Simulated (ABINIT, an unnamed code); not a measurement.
# Quasiparticle gap of GaP (F-43m) in ABINIT, part 3 of 3

How does a plane-wave GW calculation on GaP (F-43m) run from the first input to the gap?

ABINIT 10.8.3.22 (patched build); PBE and many-body steps on it, plane waves. Known limits of the many-body steps: not at the basis limit; exchange with frozen shells missing; no spin-orbit coupling; coarse k mesh.

So far. Step 4 (Empty states on the mesh, 4×4×4 mesh, 40 bands): On this mesh the gap is 1.653 eV. Step 5 (Screening, 4×4×4 mesh, 36 bands, screening to 98 eV): Local fields lower ε∞ by 8 %. On a Γ-centred mesh this coarse the value itself is usually too large, while a short band sum pulls it down.

**6. Self-energy, 4×4×4 mesh, 36 bands, screening to 98 eV**

The self-energy is evaluated for the states that the input lists, and the levels follow from it, in one-shot runs by the linearised quasiparticle equation.

This step: G0W0 on PBE, plane waves, norm-conserving pseudopotentials.

Input file run.abi:

```
acell 3*1.0 Angstrom
rprim 
  0.000000000000 2.725250000000 2.725250000000
  2.725250000000 0.000000000000 2.725250000000
  2.725250000000 2.725250000000 0.000000000000
ntypat 2
znucl 31 15
natom 2
typat 1 2
xred 
  0.000000000000 0.000000000000 0.000000000000
  0.250000000000 0.250000000000 0.250000000000
pp_dirpath "pseudos"
pseudos "Ga.upf, P.upf"
ecut 36
ngkpt 4 4 4
nshiftk 1
shiftk 0 0 0
kptopt 1
chksymbreak 0
istwfk *1
occopt 1
irdwfk 1
optdriver 4
nband 36
gwcalctyp 0
ecutsigx 36
symsigma 1
nkptgw 2
kptgw 
  0.0000000000 0.0000000000 0.0000000000
  0.5000000000 0.5000000000 0.0000000000
bdgw 
  7 13
  8 11
ecuteps 3.6
irdscr 1
ppmodel 1
indata_prefix "in"
outdata_prefix "out"
tmpdata_prefix "tmp"
```

The run is started by

```sh
$ abinit run.abi > log
```

Numbers of over 12 decimals in the logs are rounded to 6 here.

Output:

```text
.Version 10.8.3.22 of ABINIT. v10.8.2 released Aug 2026.

 Symmetries : space group F-4 3 m (#216); Bravais cF (face-center cubic)
[... echo of the input left out ...]
== DATASET  1 ==================================================================
-   mpi_nproc: 1, omp_nthreads: -1 (-1 if OMP is not activated)

--- !DatasetInfo
iteration_state: {dtset: 1, }
dimensions: {natom: 2, nkpt: 8, mband: 36, nsppol: 1, nspinor: 1, nspden: 1, mpw: 2832, }
cutoff_energies: {ecut:  36.0, pawecutdg:  -1.0, }
electrons: {nelect:   1.80000000E+01, charge:   0.00000000E+00, occopt:   1.00000000E+00, tsmear:   1.00000000E-02, }

 SIGMA: Calculation of the GW corrections

 Based on a program developped by R.W. Godby, V. Olevano, G. Onida, and L. Reining.
 Incorporated in ABINIT by V. Olevano, G.-M. Rignanese, and M. Torrent.
.Using double precision arithmetic ; gwpc =  8

[... cell and pseudopotentials left out ...]
--------------------------------------------------------------------------------

 ==== K-mesh for the wavefunctions ====
 Number of points in the irreducible wedge :     8
[... list of points left out ...]
 Together with 24 symmetry operations and time-reversal symmetry
 yields    64 points in the full Brillouin Zone.

 ==== Q-mesh for screening function ====
 Number of points in the irreducible wedge :     8
[... list of points left out ...]
 Together with 24 symmetry operations and time-reversal symmetry
 yields    64 points in the full Brillouin Zone.

 vcoul_init : cutoff-mode = AUXILIARY_FUNCTION
 q-points for optical limit:   1
     1)      0.000010    0.000020    0.000030
 setmesh: FFT mesh size selected  =    40x   40x   40
          total number of points  =        64000

 Number of electrons calculated from density =   18.0000; Expected =   18.0000
 average of density, n =  0.065891
 r_s =    1.5359
 omega_plasma =   24.7610 [eV]

 === KS Band Gaps ===
  >>>> For spin  1
   Minimum direct gap =   1.8169 [eV], located at k-point      :   0.0000  0.0000  0.0000
   Fundamental gap    =   1.6526 [eV], Top of valence bands at :   0.0000  0.0000  0.0000
                                       Bottom of conduction at :   0.5000  0.5000  0.0000
 SIGMA fundamental parameters:
 PLASMON POLE MODEL  1
 number of plane-waves for SigmaX                 2741
 number of plane-waves for SigmaC and W             89
 number of plane-waves for wavefunctions          2741
 number of bands                                    36
 number of independent spin polarizations            1
 number of spinorial components                      1
 number of k-points in IBZ                           8
 number of q-points in IBZ                           8
 number of symmetry operations                      24
 number of k-points in BZ                           64
 number of q-points in BZ                           64
 number of frequencies for dSigma/dE                 9
 frequency step for dSigma/dE [eV]                0.25
 number of omega for Sigma on real axis              0
 max omega for Sigma on real axis  [eV]           0.00
 zcut for avoiding poles [eV]                     0.10

 EPSILON^-1 parameters (SCR file):
 dimension of the eps^-1 matrix on file             89
 dimension of the eps^-1 matrix used                89
 number of plane-waves for wavefunctions          2741
 number of bands                                    36
 number of q-points in IBZ                           8
 number of frequencies                               2
 number of real frequencies                          1
 number of imag frequencies                          1

 matrix elements of self-energy operator (all in [eV])

 Perturbative Calculation

--- !SelfEnergy_ee
iteration_state: {dtset: 1, }
kpoint     : [   0.000,    0.000,    0.000, ]
spin       : 1
KS_gap     :    1.817
QP_gap     :    2.378
Delta_QP_KS:    0.561
data: !SigmaeeData |
     Band     E0 <VxcDFT>   SigX SigC(E0)      Z dSigC/dE  Sig(E)    E-E0       E
        7   4.357 -12.838 -14.651   1.781   0.783  -0.278 -12.864  -0.025   4.332
        8   4.357 -12.838 -14.651   1.781   0.783  -0.278 -12.864  -0.025   4.332
        9   4.357 -12.838 -14.651   1.781   0.783  -0.278 -12.864  -0.025   4.332
       10   6.174 -12.306  -7.906  -3.722   0.790  -0.266 -11.770   0.536   6.710
       11   8.244 -10.862  -6.778  -3.630   0.796  -0.256 -10.501   0.362   8.606
       12   8.244 -10.862  -6.778  -3.630   0.796  -0.256 -10.501   0.362   8.606
       13   8.244 -10.862  -6.778  -3.630   0.796  -0.256 -10.501   0.362   8.606

--- !SelfEnergy_ee
iteration_state: {dtset: 1, }
kpoint     : [   0.500,    0.500,    0.000, ]
spin       : 1
KS_gap     :    4.335
QP_gap     :    5.088
Delta_QP_KS:    0.752
data: !SigmaeeData |
     Band     E0 <VxcDFT>   SigX SigC(E0)      Z dSigC/dE  Sig(E)    E-E0       E
        8   1.674 -11.507 -14.675   2.583   0.767  -0.303 -11.956  -0.449   1.225
        9   1.674 -11.507 -14.675   2.583   0.767  -0.303 -11.956  -0.449   1.225
       10   6.010  -9.355  -5.501  -3.478   0.808  -0.238  -9.051   0.304   6.313
       11   6.179 -10.511  -6.390  -3.529   0.802  -0.247 -10.036   0.475   6.654

== END DATASET(S) ==============================================================
================================================================================

 -outvars: echo values of variables after computation  --------
           etotal      0.0000000000E+00
            nband          36
             nkpt           8
          spgroup         216
 [... the other variables as echoed above ...]

 Calculation completed.
```

This step gave:

- G0W0 gap on the points computed: 1.981 eV
- starting gap on the mesh: 1.653 eV
- k of the valence top: 0, 0, 0
- k of the conduction bottom: 0.5, 0.5, 0
- Z at the valence top: 0.783
- Z at the conduction bottom: 0.808
- least direct G0W0 gap on the computed points: 2.378 eV

The gap on the mesh goes from 1.65 eV to 1.98 eV, a correction of +0.33 eV.

Limits: finite bands, cutoff and mesh; exchange with frozen shells missing; no spin-orbit coupling; coarse k mesh. v1 is the top filled band, c1 the lowest empty one. Levels before and after the correction, in eV, zero at the valence-band top of each column:

```tsv
	conduction bottom	valence top
Kohn-Sham	1.65	0.00
G0W0	1.98	0.00
```

```tsv
	level	energy (eV)
Kohn-Sham	Γ v3-v1	0.000
Kohn-Sham	Γ c1	1.817
Kohn-Sham	Γ c2-c4	3.887
Kohn-Sham	(0.5 0.5 0) v2-v1	-2.683
Kohn-Sham	(0.5 0.5 0) c1	1.653
Kohn-Sham	(0.5 0.5 0) c2	1.822
G0W0	Γ v3-v1	0.000
G0W0	Γ c1	2.378
G0W0	Γ c2-c4	4.274
G0W0	(0.5 0.5 0) v2-v1	-3.107
G0W0	(0.5 0.5 0) c1	1.981
G0W0	(0.5 0.5 0) c2	2.322
```

**8. What came out**

| Property | Result |
| --- | --- |
| PBE gap | 1.59 eV, indirect |
| G0W0 gap on the mesh | 1.98 eV |
| G0W0 gap over the zone (rigid shift) | 1.92 eV |
| GW settings | 4×4×4 mesh, 36 bands, screening to 98 eV, Godby-Needs plasmon pole |
| known limits | not at the basis limit; exchange with frozen shells missing; no spin-orbit coupling; coarse k mesh |

What this shows: G0W0 moves the gap on the mesh from 1.65 eV to 1.98 eV (+0.33 eV), with Z of 0.78 and 0.81 at the edges. The mesh misses the band edges by 0.06 eV in all; a rigid shift gives 1.92 eV for the zone. Local fields lower the RPA ε∞ on this mesh from 19.54 to 17.95; a Γ-centred mesh this coarse tends to raise both, most where the direct gap is narrow, while a short band sum lowers them. Only 2 of the mesh's irreducible points were corrected, so a valley elsewhere could overtake. The dearest step here is «bands along the symmetry lines». Against experiment, by G0W0@PBE: the gap of 1.92 eV lies −0.33 eV from the measured 2.25 ± 0.04 eV (indirect, 300 K, on Si, 2020). The calculation has static nuclei and no excitons; a measured gap holds zero-point and thermal motion, which mostly lowers it. Bands and cutoff are finite, so the gap is not at the basis limit. The miss can reach some tenths of an eV and take either sign; the mesh is an error of its own. In the G0W0 run levels were corrected at 2 k points alone, so a gap called «on the mesh» is the least over those, and an edge elsewhere would be missed. A denser mesh or path gives a starting gap of 1.59 eV: the GW mesh misses a band edge, so its gaps are not the fundamental one. The 4×4×4 mesh is coarse for this cell, which bears on the long-range parts of exchange and screening. The norm-conserving file of at least one element keeps a d shell over frozen s and p shells of the same row. Exchange with those shells is missing from the self-energy, an error of 0.3 to 0.9 eV in cases checked, whose sign depends on which edge lies on those atoms. The many-body steps are scalar-relativistic: spin-orbit coupling is not in them.

[Paths, hosts, dates, memory and timing lines, banners, echoed tables and standing remarks are left out of the program output.]

[Logs are printed without paths, hosts, clocks, repeated set-up lines and the standing remarks that a program may print on its own settings, such as how far it seeks lower states.]

[Runs of the session that timed out or met a known fault of the program may be left out.]

[Hosts, paths, dates, database ids (printed as entryN), source tags and the programs' standing remarks are cut or masked in the printed files.]

[G0W0 gaps are taken among the corrected bands and points alone; a level outside them can change the order at an edge.]

[Where the unnamed code stands beside ABINIT at settings called matched, ABINIT's density can come from a denser mesh and the files from another edition; pairs whose starting gaps differed by over 0.03 eV were left out, so agreement reads better than it is.]
